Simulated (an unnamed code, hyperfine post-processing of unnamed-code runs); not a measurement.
# 7Li NMR of paramagnetic Li2VSiO5, part 2 of 2

Aim: the shifts that the unpaired electrons of V give to the NMR lines of 7Li, 29Si and 17O in Li2VSiO5 at 320 K.

DFT, PBEsol+U, plane-wave PAW, default files, collinear spin, scalar-relativistic.

So far. Step 2 (All moments parallel): Spin density in the ac plane at fractional y = 0.000, with atoms of V and Si and O within 0.2 Å of it.

## 3. Reversing single moments

Above the ordering point the moments are not free: their couplings set the Weiss constant, which scales every shift. Reversing one ion measures these couplings, and shows at once how much of each shift that ion sends.

input.yaml reads:

```yaml
crystal:
  lattice:
    - [6.355, 0.0, 0.0]
    - [0.0, 6.355, 0.0]
    - [0.0, 0.0, 4.449]
  atoms:
    - { symbol: V, position: [0.0, 0.5, 0.9163592474], spin: -0.7 }
    - { symbol: V, position: [0.5, 0.0, 0.0836407526], spin: 0.7 }
    - { symbol: Si, position: [0.5, 0.5, 0.0] }
    - { symbol: Si, position: [0.0, 0.0, 0.0] }
    - { symbol: O, position: [0.0, 0.5, 0.2856546961] }
    - { symbol: O, position: [0.5, 0.0, 0.7143453039] }
    - { symbol: O, position: [0.0, 0.7930109354, 0.7804955896] }
    - { symbol: O, position: [0.7069890646, 0.5, 0.7804955896] }
    - { symbol: O, position: [0.0, 0.2069890646, 0.7804955896] }
    - { symbol: O, position: [0.2930109354, 0.5, 0.7804955896] }
    - { symbol: O, position: [0.5, 0.7069890646, 0.2195044104] }
    - { symbol: O, position: [0.2069890646, 0.0, 0.2195044104] }
    - { symbol: O, position: [0.5, 0.2930109354, 0.2195044104] }
    - { symbol: O, position: [0.7930109354, 0.0, 0.2195044104] }
    - { symbol: Li, position: [0.25, 0.75, 0.5] }
    - { symbol: Li, position: [0.25, 0.25, 0.5] }
    - { symbol: Li, position: [0.75, 0.25, 0.5] }
    - { symbol: Li, position: [0.75, 0.75, 0.5] }
magnetization:
  spin_polarized: true
kpoints:
  mp_grid: { grid: [4, 4, 5] }
scf:
  lower_state_search: "off"
  occupations: { method: fermi_dirac, width: 0.02 }
hamiltonian:
  xc: pbesol
  hubbard: [{ species: V, l: d, u_eff: 3.25 }]
output:
  efg:
    contact_densities: true
    quadrupole_moments_barn: { V: -0.052, O: -0.02558, Li: -0.0401 }
  forces: false
```

Command:

```
> dft run input.yaml --threads 4 --pin off --max-ram 16384MiB --backend cpu --events-out ev --progress --plain --runs-dir out
```

Output:

```text
[a pick of lines, long numbers rounded; other set-up, energy and force rows are left out]
[...]
atom   1  V  V_zz =   +10.692144   η = 0.0000   by run symmetry: allowed   C_q = -13.4438 MHz
[...]
atom   2  V  V_zz =   +10.692144   η = 0.0000   by run symmetry: allowed   C_q = -13.4438 MHz
[...]
atom   3  Si V_zz =    +0.235044   η = 0.0000   by run symmetry: allowed
[...]
atom   4  Si V_zz =    +0.235044   η = 0.0000   by run symmetry: allowed
[...]
atom   5  O  V_zz =    -0.540686   η = 0.0000   by run symmetry: allowed   C_q = +0.3344 MHz
[...]
atom   6  O  V_zz =    -0.540686   η = 0.0000   by run symmetry: allowed   C_q = +0.3344 MHz
[...]
atom   7  O  V_zz =    +5.983265   η = 0.7955   by run symmetry: allowed   C_q = -3.7008 MHz
[...]
atom   8  O  V_zz =    +5.983265   η = 0.7955   by run symmetry: allowed   C_q = -3.7008 MHz
[...]
atom   9  O  V_zz =    +5.983265   η = 0.7955   by run symmetry: allowed   C_q = -3.7008 MHz
[...]
atom  10  O  V_zz =    +5.983265   η = 0.7955   by run symmetry: allowed   C_q = -3.7008 MHz
[...]
atom  11  O  V_zz =    +5.983265   η = 0.7955   by run symmetry: allowed   C_q = -3.7008 MHz
[...]
atom  12  O  V_zz =    +5.983265   η = 0.7955   by run symmetry: allowed   C_q = -3.7008 MHz
[...]
atom  13  O  V_zz =    +5.983265   η = 0.7955   by run symmetry: allowed   C_q = -3.7008 MHz
[...]
atom  14  O  V_zz =    +5.983265   η = 0.7955   by run symmetry: allowed   C_q = -3.7008 MHz
[...]
atom  15  Li V_zz =    +0.263026   η = 0.0328   by run symmetry: allowed   C_q = -0.2550 MHz
[...]
atom  16  Li V_zz =    +0.263026   η = 0.0328   by run symmetry: allowed   C_q = -0.2550 MHz
[...]
atom  17  Li V_zz =    +0.263026   η = 0.0328   by run symmetry: allowed   C_q = -0.2550 MHz
[...]
atom  18  Li V_zz =    +0.263026   η = 0.0328   by run symmetry: allowed   C_q = -0.2550 MHz
[...]
Occupation matrices written to <dir>
```

It took 27 s on 4 threads of Arm Neoverse V1, shared host; peak memory 0.86 GiB; 1.7 min of CPU time.

The parallel state has -13448.5160 eV at zero smearing. Each flip reverses one ion with all its periodic images. It gives an energy and, by half the change of the contact field, the share of that set of ions in each shift at 320 K (ppm; atoms of one site can get unlike shares):

| atom reversed | energy (eV) | change (meV) | Li | Si | O(1) | O(2) |
| --- | --- | --- | --- | --- | --- | --- |
| V1 | -13448.5156 | 0.4 | 112 | -77 | -1170 / 272 | -1110 / 26 |

In mean-field theory Θ = ΔE (S + 1) / (6 S k_B): Θ = 2 K. Couplings between an ion and its own images are missing, and in this cell images lie no farther than 1.2 times the shortest distance between magnetic ions, so couplings that may matter are lost and this Θ is not relied on. Θ = 0 is used for the shifts.

## 4. Other levels of theory

Spin transfer to the ligands hangs on how far the functional delocalises the open shell, so other levels show how much the fields depend on it.

Contact fields (T) with all moments parallel; times on 4 threads of Arm Neoverse V1, shared host.

| level | moment (μB) | time | Li | Si | O(1) | O(2) |
| --- | --- | --- | --- | --- | --- | --- |
| PBEsol +U V 3.25 eV | 2.00 | 22 s | 0.107 | -0.0733 | -0.426 | -0.514 |
| PBEsol +U V 2 eV | 2.00 | 16 s | 0.117 | -0.0679 | -0.345 | -0.455 |
| LDA +U V 2 eV | 2.00 | 16 s | 0.127 | -0.142 | -0.351 | -0.539 |

## 5. Scaling to the paramagnet

The shift is δ = B · g μB (S + 1) / (3 k_B (T − Θ)) with g = 2; at 320 K and Θ = 0 K one tesla gives 2099 ppm. The anisotropy is a sum over point dipoles on the V ions, scaled alike; on atoms bound to V, spin in their own p shell adds an anisotropy that this leaves out.

| site | nucleus | δ_iso (ppm) | reduced anisotropy (ppm) | asymmetry |
| --- | --- | --- | --- | --- |
| Li | 7Li | 224 | -197 | 0.97 |
| Si | 29Si | -154 | -171 | 0.00 |
| O(1) | 17O | -894 | 998 | 0.00 |
| O(2) | 17O | -1080 | 461 | 0.10 |

The reduced anisotropy is δ_zz − δ_iso, with zz the principal value farthest from δ_iso. The Weiss constant adds its own doubt: exchange couplings from semilocal functionals with a U can miss even their sign, and a Θ lower by 100 K would lower every shift by 24 %.

## 6. What came out

```yaml
spin_of_v: 0.50
weiss_constant_mean_field_rough_not_used: 2 K
7li_contact_shift_at_320_k_theta_0_k: 224 ppm
29si_contact_shift_at_320_k_theta_0_k: -154 ppm
17o_contact_shift_at_320_k_theta_0_k: -894, -1080 ppm
```

In words: At 320 K the V moments shift 7Li on Li by 224 ppm, 29Si on Si by -154 ppm, 17O on O(1) by -894 ppm and 17O on O(2) by -1080 ppm, scaled with a pure Curie law. No measured Weiss constant is at hand, and the one from single flips is too rough to scale with, so the shifts are given for a pure Curie law; each 30 K of Θ would move them by about 9 %. Over the levels shown that keep the moment, the field at Li runs from 0.107 T (PBEsol +U V 3.25 eV) to 0.127 T (LDA +U V 2 eV). 1 further run of this session (trial settings, or flips that did not finish) is not shown. The shift of Si is negative: the spin density at the nucleus is opposite to the V moments, the mark of spin polarisation outweighing delocalisation. All this holds only well above the ordering temperature and the strongest exchange, neither of which is computed. The orbital (chemical) shift and the pseudocontact shift from g anisotropy are not included. The moment is taken as spin only; V in this state can carry an orbital part, which tends to lower the real effective moment. For anions bound to the magnetic ion the point-dipole anisotropy lacks the spin in their own p orbitals, and their lines are broad and relax fast. On O(1) total and valence fields differ by over a quarter of the total (by up to 2.8 times the total); that core part hangs on the functional and on the program's treatment of the cores, and where it exceeds the total neither size nor sign of the shift is settled. The dipole sum is for a spherical crystallite; bulk susceptibility, which broadens real lines, and quadrupolar couplings are left out.

[Logs are printed without paths, hosts, clocks, repeated set-up lines and the standing remarks that a program may print on its own settings, such as how far it seeks lower states.]

[Hosts, paths, dates, database ids (printed as entryN), source tags and the programs' standing remarks are cut or masked in the printed files.]
